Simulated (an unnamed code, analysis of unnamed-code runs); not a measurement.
# The antisite Li_Zn in Li2ZnCl4 (Fd-3m) at charge −1, part 2 of 2

How does the lattice of Li2ZnCl4 (Fd-3m) respond to Li_Zn at charge −1, and which states lie at the filling edge? The model is a cell of 56 host atoms with 1 Zn taken out and 1 Li put in.

unnamed code; plane-wave PAW DFT, PBEsol; relaxation and single points of a defect supercell at fixed charge in a uniform background.

So far: The structure; Relaxation, PBEsol.

## 3. Levels and charges at this geometry

Level of this step: plane-wave PAW DFT, PBEsol; single point of a charged defect supercell on the structure relaxed with PBEsol; PAW set soft_1 (unnamed code).

This run also reports how far each state near the gap is spread.

File qm1.point/input.yaml:

```yaml
crystal:
  checkpoint: "../qm1.relax_smeared.run"
  host: checkpoint
total_charge: -1
basis:
  ecutwfc: 420
  xc_grid: 2
hamiltonian:
  xc: pbesol
  pseudopotentials: { kind: paw, paw: { folder: soft_1 }, xc_functional: pbe }
kpoints:
  mp_grid: { grid: [1, 1, 1] }
scf:
  occupations: { method: fermi_dirac, width: 0.01 }
  max_iter: 100
output:
  forces: true
  eigenvalues: true
  charged_corrections:
    epsilon: 3.24
    static_epsilon: 8.04
    defect_position: [0.25, 0.25, 0.25]
  eigenstates: { localisation: true }
  populations: true
  band_densities: [{ bands: [v1, v1] }, { bands: [c1, c1] }]
  write_density: true
  write_potential: true
  volumetric_format: npy
checkpoint:
  read: "../qm1.relax_smeared.run"
  write: "../qm1.point.run"
  compress: false
  write_wavefunctions: false
  write_every: 100000
```

Command:

```sh
$ dft run input.yaml --threads 4 --pin off --max-ram 7536MiB --backend cpu --events-out ev --progress --plain --runs-dir out
```

Numbers of over 12 decimals in the logs are rounded to 6 here.

The program printed:

```text
[...]
crystal.checkpoint: the structure is that of <dir>, a `relax` run, at its step 4: its result, under pbesol at a charge of -1 e; 56 atoms read, 0 with a starting moment; crystal.structure_sha256 for this input is
[...]
Crystal: 56 atoms, lattice volume = 1071.315 Å³
Basis set: ecut = 420 eV, 20863 PW (Γ), exchange–correlation on 144×144×144 points (8 copies of the dense FFT grid, shifted against one another)
Bands: 236, of which v1, the nominal top of the filled ones, is band 180 counted from 1 (179 counted from 0)
Symmetry: 1 space group operations
[...]
k-points: 1
[...]
Stability of the state it starts from, as read at its close in the unpolarized treatment: not read negative (Ritz values of 1 − χ₀K, real part plus size of imaginary part, from 1.1 to 1.4, by its mixing steps under no symmetry)
[...]
SCF iter   1: F=—  HF=-60445.620850 eV  |F-HF|=—  |Δ(HF+E_count)|=         —  Δρ=8.18e-7  dr2=8.20e-9  ethr=7.18e-12  ⟨swp⟩=5.0  Hψ=574  notcnv=0
[...]
SCF iter   2: F=-60445.620850 eV  HF=-60445.620850 eV  |F-HF|=8.37e-10  |Δ(HF+E_count)|=  3.64e-10  Δρ=4.01e-7  dr2=2.20e-9  ethr=2.28e-12  ⟨swp⟩=7.0  Hψ=1168  notcnv=0
SCF 1 converged in 2 iterations: F = -60445.620850 eV  dr2 = 2.20e-9
[...]
SCF converged after 2 iterations
Free energy (F): -60445.620850 eV
[...]
Internal energy: -60445.620850 eV  (E = F + TS)
E sigma→0 (E₀):  -60445.620850 eV
Fermi energy:    4.142029 eV
[...]
--- Forces (eV/Å), atoms counted from 1 ---
  atom   1  Li    -0.00096600     0.00006891    -0.00025905
  atom   2  Li    -0.00154535     0.00104395     0.00093617
  [... 2 atoms left out ...]
  atom   5  Li    -0.00087578     0.00063801    -0.00010068
  atom   6  Li    -0.00076442    -0.00031784    -0.00119479
  [... 4 atoms left out ...]
  atom  11  Li    -0.00051460     0.00123134     0.00136300
  [... 3 atoms left out ...]
  atom  15  Li     0.00067191    -0.00059857    -0.00048846
  [... 5 atoms left out ...]
  atom  21  Li    -0.00056231    -0.00068908     0.00158984
  [... 3 atoms left out ...]
  atom  25  Cl     0.00022581    -0.00046297     0.00077666
  [... 7 atoms left out ...]
  atom  33  Cl     0.00055214    -0.00157669    -0.00018030
  [... 15 atoms left out ...]
  atom  49  Cl    -0.00017719    -0.00034648     0.00071198
  [... 3 atoms left out ...]
  atom  53  Cl     0.00065380    -0.00126511    -0.00060685
  [... 3 atoms left out ...]
  max |Σ_I F_I| component: 1.82e-5 eV/Å
--- Charged-cell corrections in eV (Makov–Payne, q = -1.000 e, ε = 3.240 of the electrons, 8.040 with the ions) ---
[...]
E_corr1          = +0.616182  (monopole, q²α_M/2εL)
  F Makov-Payne    = n/a  (the rows are of the electrons' constant alone; dft place-levels tells what screens the charge)
[...]
--- Band table (eV) ---
[...]
--- Löwdin populations: 56 sites ---
  site symbol       q [e]
     0     Li      2.3508
     1     Li      2.3508
  [... 2 atoms left out ...]
     4     Li      2.3508
     5     Li      2.3508
  [... 4 atoms left out ...]
    10     Li      2.3508
  [... 3 atoms left out ...]
    14     Li      2.3508
  [... 5 atoms left out ...]
    20     Li      2.3308
  [... 3 atoms left out ...]
    24     Cl      7.6438
  [... 7 atoms left out ...]
    32     Cl      7.6437
  [... 15 atoms left out ...]
    48     Cl      7.6438
  [... 3 atoms left out ...]
    52     Cl      7.6438
  [... 3 atoms left out ...]
  spilling = 0.006664 (of n_electrons = 360.000000)
--- Band densities, each state counted as filled ---
  window                                       electrons  max residual (eV)  cut levels
  bands: [v1, v1]                               2.000000             1.5e-9           1
  bands: [c1, c1]                               2.000000             8.9e-6           0
```

Run time: 5 s. Hardware: 4 threads of Arm Neoverse V2, shared host; peak memory 1.1 GiB; 18 s of CPU time.

States next to the filling edge at the first k-point, on the run's own zero (eigenstates.tsv). The participation number counts the atoms that a state is spread over, of 56; bands count from 0.

| spin | band | energy (eV) | occupation | participation | largest share on | share |
| --- | --- | --- | --- | --- | --- | --- |
| both | 174 | 1.912 | 2.00 | 13.0 | Cl25 | 0.17 |
| both | 175 | 1.939 | 2.00 | 16.7 | Cl53 | 0.11 |
| both | 176 | 1.939 | 2.00 | 16.7 | Cl25 | 0.11 |
| both | 177 | 2.058 | 2.00 | 31.4 | Cl33 | 0.06 |
| both | 178 | 2.058 | 2.00 | 31.5 | Cl25 | 0.06 |
| both | 179 | 2.058 | 2.00 | 31.4 | Cl49 | 0.06 |
| both | 180 | 6.215 | 0.00 | 20.2 | Zn17 | 0.10 |
| both | 181 | 6.640 | 0.00 | 16.6 | Zn22 | 0.12 |
| both | 182 | 7.923 | 0.00 | 8.7 | Zn20 | 0.22 |
| both | 183 | 7.923 | 0.00 | 7.5 | Zn17 | 0.31 |
| both | 184 | 7.924 | 0.00 | 7.7 | Zn18 | 0.31 |

Under PBEsol at the zone centre alone, the highest filled state is spread over 31 of 56 atoms, and the lowest empty one, 4.16 eV above it, is spread over 20 of 56 atoms.

Valence electrons by atom (Löwdin), nearest atoms first, with the excess over far atoms of the same element, which can also hold differences between inequivalent host sites (the log counts sites from 0):

| atom | distance from the centre (Å) | electrons | excess |
| --- | --- | --- | --- |
| Li21 | 0.00 | 2.331 | -0.022 |
| Cl33 | 2.36 | 7.644 | 0.041 |
| Cl25 | 2.36 | 7.644 | 0.041 |
| Cl49 | 2.36 | 7.644 | 0.041 |
| Cl53 | 2.36 | 7.644 | 0.041 |
| Li15 | 4.15 | 2.351 | -0.002 |
| Li11 | 4.15 | 2.351 | -0.002 |
| Li5 | 4.15 | 2.351 | -0.002 |

Smooth density of the highest filled band in the ac plane at fractional y = 0.250, through the centre, with atoms of Li and Zn within 0.45 Å of it.

Ten steps, logarithmic in the rise over the least value, from '0' (-0.01 × 1e-2 Å⁻³) to '9' (3.26 × 1e-2 Å⁻³), each cell a mean:
```
00000000000000000110000001100
01222210122221001221100112210
01333210123331001222100122210
01233210123331001221100112210
01122100012211000111255211100
00000000000000000000599500000
00111000001110000000488400000
01232210012221001111111111110
01333210123331001221100112210
01233210123321001222100112210
00111100011110001111000011110
00000000000000000000000000000
01222100012221000111000011100
12333210123332101232100123210
12444310134442102333210233320
12344310133432102333100133320
01222211122221001221100112210
00000111110000000100000000100
00111111111111001111000011110
02333211123332001232100123210
12344310134432102333200233320
12344310134432102333211233320
12233210123322101122100122110
01111100011111000000000000000
```
Columns run along a (10.2 Å), rows up along c (10.2 Å). Atoms in or near the plane, at fractional coordinates: Li at (0.25, 0.25), Zn at (0.75, 0.75).

Smooth density of the lowest empty band in the ac plane at fractional y = 0.250, through the centre, with atoms of Li and Zn within 0.45 Å of it.

Ten steps, logarithmic in the rise over the least value, from '_' (0.00 × 1e-2 Å⁻³) to '@' (1.41 × 1e-2 Å⁻³), each cell a mean:
```
..________::------::________........__............__......
________::==++++++==::________......__............__......
______::++**######**++::______________..::::::::..________
....--++##%%%%@@%%%%##++--......____..::--------::..____..
::--++##%%@@@@@@@@@@%%##++--::......::------------::......
::==++##%%@@@@@@@@@@%%##++==::....::------====::----::....
::--++##%%@@@@@@@@@@%%##++--::......::------------::::....
..::==**%%@@@@@@@@@@%%**==::..........::--------::........
____..==**##%%%%%%##**==::____________..::----::..________
______..--++******++--..______....____....::::....____....
..______..--======--..______........__............__......
....______..::::::..______........____....::::....____....
......____..........____........______..::----::..______..
........____......______......______..--==++++++--..______
__..______________________..______..==**########**==..____
______________________________..::==**%%%%@@@@%%%%**==::..
....______________________....::==**##@@@@@@@@@@@@##**==::
......________..________......--==**%%@@@@@@@@@@@@%%**==--
....______________________....::==**%%@@@@@@@@@@@@%%**==::
....______________________......--++##%%@@@@@@@@%%##++--..
________________________________..--++##%%%%%%%%##++--..__
__....__________________....________::==********==::______
........__..........__........________::--====--::________
......____..........____........______..::::::::..______..
```
Columns run along a (10.2 Å), rows up along c (10.2 Å). Atoms in or near the plane, at fractional coordinates: Li at (0.25, 0.25), Zn at (0.75, 0.75).

Electrostatic potential energy in the ac plane at fractional y = 0.250, through the centre, with atoms of Li and Zn within 0.45 Å of it. With pseudopotentials it is smooth inside the atoms' cores, unlike the true potential.

Values in eV, 13 rows by 16 columns, each cell a mean:
```
  9   8   8   8   8   8   8   8   9   9   8   9   9   8   9   9
  8   6   5   7   7   6   6   8   9   8   7   5   4   6   7   9
  9   8   7   7   8   7   7   8   9   8   1 -14 -15  -4   7   9
  9   8   7   8   8   7   8   8   9   8  -1 -15 -16  -6   7   9
  8   6   6   7   7   6   6   8   9   8   6   1  -1   5   7   9
  8   7   7   8   8   7   7   8   9   8   8   8   8   8   8   9
  9   9   9   9   9   9   9   9   9   8   8   9   9   9   8   9
  9   9   9   9   9   9   9   9   8   7   6   8   8   7   6   8
  9   9   7   3   2   6   8   9   8   7   6   7   7   6   6   8
  9   9   5 -12 -15   1   8   9   9   8   7   8   8   7   8   9
  9   9   6  -1  -4   5   8   9   8   7   6   7   8   7   7   8
  9   9   8   8   8   8   8   9   8   6   6   7   8   6   6   8
  9   9   9   9   9   9   9   9   9   8   8   9   9   8   8   9
```
Columns run along a (10.2 Å; values clipped at the 3rd and 97th percentile), rows up along c (10.2 Å). Atoms in or near the plane, at fractional coordinates: Li at (0.25, 0.25), Zn at (0.75, 0.75).

From the caveats of place-levels on the PBEsol run of this state at the zone centre alone, each cut to its opening words:

- charge −1: it parts from the run at its places by a charge that spreads by about 3.7 Å along one vector (1.8 Å or more is wide), by its potential at epsilon 3.24, taken [...]
- charge −1: its only k-point is the zone centre, where a defect's energies can be off by tenths of an eV or more

## 4. Summary of results

| Quantity | Value |
| --- | --- |
| charge | −1 |
| total moment | none, the run has no spin polarisation |
| energy gained in the first finished relaxation of this state as set up | 0.62 eV, from the randomly displaced start |
| largest displacement from the ideal sites | 0.09 Å |
| neighbours of Li21 | Cl 2.36, Cl 2.36, Cl 2.36, Cl 2.36, Li 4.15, Li 4.15, Li 4.16, Li 4.16, Li 4.16, Li 4.16, Li 4.16, Li 4.16, Li 4.16, Li 4.16 Å |
| move of Li21 off its site | 0.00 Å |
| highest filled state at the first k-point | spread over 31 of 56 atoms |
| lowest empty state at the first k-point | 4.16 eV above it, spread over 20 of 56 atoms |

In words: At charge −1 the cell relaxes by 0.62 eV from its start (a figure that depends in part on that start) in its first finished relaxation; after the last one (PBEsol) atoms stand up to 0.09 Å from the ideal sites; at the first k-point the highest filled state is spread over 31 of 56 atoms and the lowest empty one lies 4.16 eV above it. place-levels (PBEsol) holds charge −1 at 0 μB, and puts (0/−1) at 0.27 eV above the valence top, with a gap of 4.19 eV. The energy fell by 0.619 eV from the randomly displaced start; against the sites as typed, Li15 ends farthest off, by 0.09 Å, once the mean shift is taken out. Against a neutral run at the same places, place-levels reads the difference in charge as wide (3.73 Å where it is widest against the cell, wide from 1.77 Å); the carrier so read can be that of either run. Keep in mind: sampling at the zone centre alone can move energies of charged and open-shell states by tenths of an eV or more in cells of this size; PBEsol makes the gap too small and tends to spread out bound carriers.

[Logs are printed without paths, hosts, clocks, repeated set-up lines and the standing remarks that a program may print on its own settings, such as how far it seeks lower states.]

[Hosts, paths, dates, database ids (printed as entryN), source tags and the programs' standing remarks are cut or masked in the printed files.]

[A defect's name tells the site on which it was built; relaxed atoms can leave that site.]

[For some hosts the program warned that the k-mesh of the response run may be too coarse for force constants and the static dielectric constant; such warnings are not shown here.]
